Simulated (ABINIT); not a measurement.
# SnS2 (Berndtite-2T): a self-consistent loop beyond G0W0, cycle by cycle, part 3 of 3

Wanted: G0W0 and self-consistent gaps of SnS2 (Berndtite-2T), with the cost of the cycles.

ABINIT 10.8.3; PBEsol and many-body steps on it, plane waves. Known limits of the many-body steps: not at the basis limit; no spin-orbit coupling; coarse k mesh.

So far. Step 8 (evGW0, cycle 4): Against the cycle before, the gap moves by −0.004 eV. Step 11 (evGW, cycle 1): Against G0W0 in ABINIT (3×3×2 mesh, 220 bands, screening to 179.6 eV, Godby-Needs plasmon pole), the gap moves by +0.289 eV.

The database entry behind the starting cell differs from later determinations by our own check (c about 0.5 % short), so it need not match the best structure at ambient conditions.

### Step 13. Screening, 3×3×2 mesh, 220 bands, screening to 179.6 eV

This step: RPA screening on PBEsol from quasiparticle energies, plane waves, norm-conserving pseudopotentials.

run.abi reads:

```
acell 3*1.0 Angstrom
rprim 
  3.639000000016 -0.000000000004 0.000000000000
  -1.819500000005 3.151466444388 0.000000000000
  0.000000000000 0.000000000000 5.868000000000
ntypat 2
znucl 50 16
natom 3
typat 1 2 2
xred 
  0.000000000000 0.000000000000 0.000000000000
  0.333333333333 0.666666666667 0.250000000000
  0.666666666667 0.333333333333 0.750000000000
pp_dirpath "pseudos"
pseudos "Sn.upf, S.upf"
ecut 38
ngkpt 3 3 2
nshiftk 1
shiftk 0 0 0
kptopt 1
chksymbreak 0
istwfk *1
occopt 1
irdwfk 1
optdriver 3
nband 220
ecuteps 6.6
inclvkb 2
awtr 1
symchi 1
irdqps 1
gwcalctyp 10
nqptdm 5
qptdm 
  0.3333333333 0.0000000000 0.0000000000
  0.3333333333 0.3333333333 0.0000000000
  0.0000000000 0.0000000000 0.5000000000
  0.3333333333 0.0000000000 0.5000000000
  0.3333333333 0.3333333333 0.5000000000
indata_prefix "in"
outdata_prefix "out"
tmpdata_prefix "tmp"
```

mrgscr.stdin reads:

```
2
merged
q0_SCR
out_SCR
1
```

Command:

```bash
OMP_NUM_THREADS=1 mpirun -n 4 abinit run.abi > log; mrgscr < mrgscr.stdin
```

Numbers of over 12 decimals in the logs are rounded to 6 here.

The log of the run:

```text
.Version 10.8.3 of ABINIT. v10.8.2 released Aug 2026.

 Symmetries : space group P-3 m 1 (#164); Bravais hP (primitive hexag.)
[... echo of the input left out ...]
== DATASET  1 ==================================================================
-   mpi_nproc: 4, omp_nthreads: 1 (-1 if OMP is not activated)

--- !DatasetInfo
iteration_state: {dtset: 1, }
dimensions: {natom: 3, nkpt: 6, mband: 220, nsppol: 1, nspinor: 1, nspden: 1, mpw: 5155, }
cutoff_energies: {ecut:  38.0, pawecutdg:  -1.0, }
[...]
q-point number  1        q = ( 0.333333, 0.000000, 0.000000) [r.l.u.]
--------------------------------------------------------------------------------
[... chi0 elements left out ...]
  Average fulfillment of the sum rule on Im[epsilon] for q-point    2 :     84.03  [%]

--------------------------------------------------------------------------------
  q-point number  2        q = ( 0.333333, 0.333333, 0.000000) [r.l.u.]
--------------------------------------------------------------------------------
[... chi0 elements left out ...]
  Average fulfillment of the sum rule on Im[epsilon] for q-point    3 :     81.65  [%]

 [... 3 further q-points ...]
```

The job ended after 37 s (4 MPI ranks of Arm Neoverse V1, shared host; peak memory 1.1 GiB).

Numbers from this step:

* plasma frequency: 26.39 eV
* plane waves in the screening matrix: 373

This screening reads the quasiparticle levels of the cycle before.

### Step 14. evGW, cycle 2

This step: evGW on PBEsol, plane waves, norm-conserving pseudopotentials.

run.abi, as its differences from that of step 13:

```diff
@@ -24,12 +24,10 @@
 irdwfk 1
-optdriver 3
+optdriver 4
 nband 220
-ecuteps 6.6
-inclvkb 2
-awtr 1
-symchi 1
-irdqps 1
 gwcalctyp 10
-nqptdm 5
-qptdm 
+ecutsigx 38
+symsigma 1
+nkptgw 6
+kptgw 
+  0.0000000000 0.0000000000 0.0000000000
   0.3333333333 0.0000000000 0.0000000000
@@ -39,2 +37,13 @@
   0.3333333333 0.3333333333 0.5000000000
+bdgw 
+  12 21
+  12 21
+  12 21
+  12 21
+  12 21
+  12 21
+ecuteps 6.6
+irdscr 1
+ppmodel 1
+irdqps 1
 indata_prefix "in"
```

Command:

```bash
OMP_NUM_THREADS=1 mpirun -n 4 abinit run.abi > log
```

The log of the run:

```text
.Version 10.8.3 of ABINIT. v10.8.2 released Aug 2026.

 Symmetries : space group P-3 m 1 (#164); Bravais hP (primitive hexag.)
[... echo of the input left out ...]
== DATASET  1 ==================================================================
-   mpi_nproc: 4, omp_nthreads: 1 (-1 if OMP is not activated)

--- !DatasetInfo
iteration_state: {dtset: 1, }
dimensions: {natom: 3, nkpt: 6, mband: 220, nsppol: 1, nspinor: 1, nspden: 1, mpw: 5155, }
cutoff_energies: {ecut:  38.0, pawecutdg:  -1.0, }
[...]
.  kptgw no:  4; Maximum DeltaE = (   0.003  -0.000) for band index:  1
.  kptgw no:  5; Maximum DeltaE = (   0.009   0.008) for band index:  2
.  kptgw no:  6; Maximum DeltaE = (   0.005   0.000) for band index:  1

== END DATASET(S) ==============================================================
================================================================================

 -outvars: echo values of variables after computation  --------
           etotal      0.0000000000E+00
            nband         220
             nkpt           6
          spgroup         164
 [... the other variables as echoed above ...]

 Calculation completed.
```

Wall time 3.2 min (4 MPI ranks); peak memory 1.3 GiB.

Numbers from this step:

```yaml
quasiparticle_gap_on_the_mesh: 3.114 eV
gap_of_the_density_functional_on_the_mesh: 1.819 eV
k_of_the_valence_top: 0, 0, 0
k_of_the_conduction_bottom: 0.3333, 0, 0.5
least_direct_quasiparticle_gap_on_the_computed_points: 3.2 eV
```

Against the cycle before, the gap moves by +0.004 eV.

### Step 15. Side by side

Times are wall times on 4 MPI ranks of Arm Neoverse V1, shared host, good to a factor of about two. A run's time includes the screening step that it read.

```csv
run,mesh,bands,screening cutoff (eV),DFT gap (eV),gap on the mesh (eV),direct (eV),ε∞ used,time
G0W0,3×3×2,220,179.6,1.819,2.821,2.892,11.89,93 s
"evGW0, cycle 1",3×3×2,220,179.6,1.819,3.107,3.184,11.89,4.1 min
"evGW0, cycle 2",3×3×2,220,179.6,1.819,2.925,3.005,11.89,4.1 min
"evGW0, cycle 3",3×3×2,220,179.6,1.819,2.951,3.029,11.89,4.1 min
"evGW0, cycle 4",3×3×2,220,179.6,1.819,2.947,3.026,11.89,4.1 min
"evGW, cycle 1",3×3×2,220,179.6,1.819,3.110,3.193,9.54,4.2 min
"evGW, cycle 2",3×3×2,220,179.6,1.819,3.114,3.200,9.29,4.2 min
```

### Step 16. Results

```
G0W0           : 2.821 eV
evGW0, cycle 1 : 3.107 eV
evGW0, cycle 2 : 2.925 eV
evGW0, cycle 3 : 2.951 eV
evGW0, cycle 4 : 2.947 eV
evGW, cycle 1  : 3.110 eV
evGW, cycle 2  : 3.114 eV
known limits   : not at the basis limit; no spin-orbit coupling; coarse k mesh
```

In words: Only the bands that the input lists are updated; the others, empty or deep, keep the functional's energies or take a rigid shift. The evGW loop starts from the last levels of evGW0, so its cycles and time come on top of those. evGW0 ends at 2.95 eV, +0.13 eV from G0W0, after 4 cycles that took 13 min beside the first screening; the last moved the gap by 0.004 eV. evGW ends at 3.11 eV, +0.29 eV from G0W0, after 2 cycles that took 8.3 min beside the first screening; the last moved the gap by 0.004 eV. The first cycle of evGW0 takes the full correction, without the factor Z, so it overshoots the one-shot value. Bands and cutoff are finite, so the gap is not at the basis limit. The miss can reach some tenths of an eV and take either sign; the mesh is an error of its own. A denser mesh or path gives a starting gap of 1.32 eV: the GW mesh misses a band edge, so its gaps are not the fundamental one. The 3×3×2 mesh is coarse for this cell, which bears on the long-range parts of exchange and screening. In the updated screening the q = 0 part is built from Kohn-Sham bands under a rigid shift, the other q from the quasiparticle levels. The many-body steps are scalar-relativistic: spin-orbit coupling is not in them.

[Paths, hosts, dates, memory and timing lines, banners, echoed tables and standing remarks are left out of the program output.]

[Logs are printed without paths, hosts, clocks, repeated set-up lines and the standing remarks that a program may print on its own settings, such as how far it seeks lower states.]

[Runs of the session that timed out or met a known fault of the program may be left out.]

[Hosts, paths, dates, database ids (printed as entryN), source tags and the programs' standing remarks are cut or masked in the printed files.]

[G0W0 gaps are taken among the corrected bands and points alone; a level outside them can change the order at an edge.]

[Where the unnamed code stands beside ABINIT at settings called matched, ABINIT's density can come from a denser mesh and the files from another edition; pairs whose starting gaps differed by over 0.03 eV were left out, so agreement reads better than it is.]
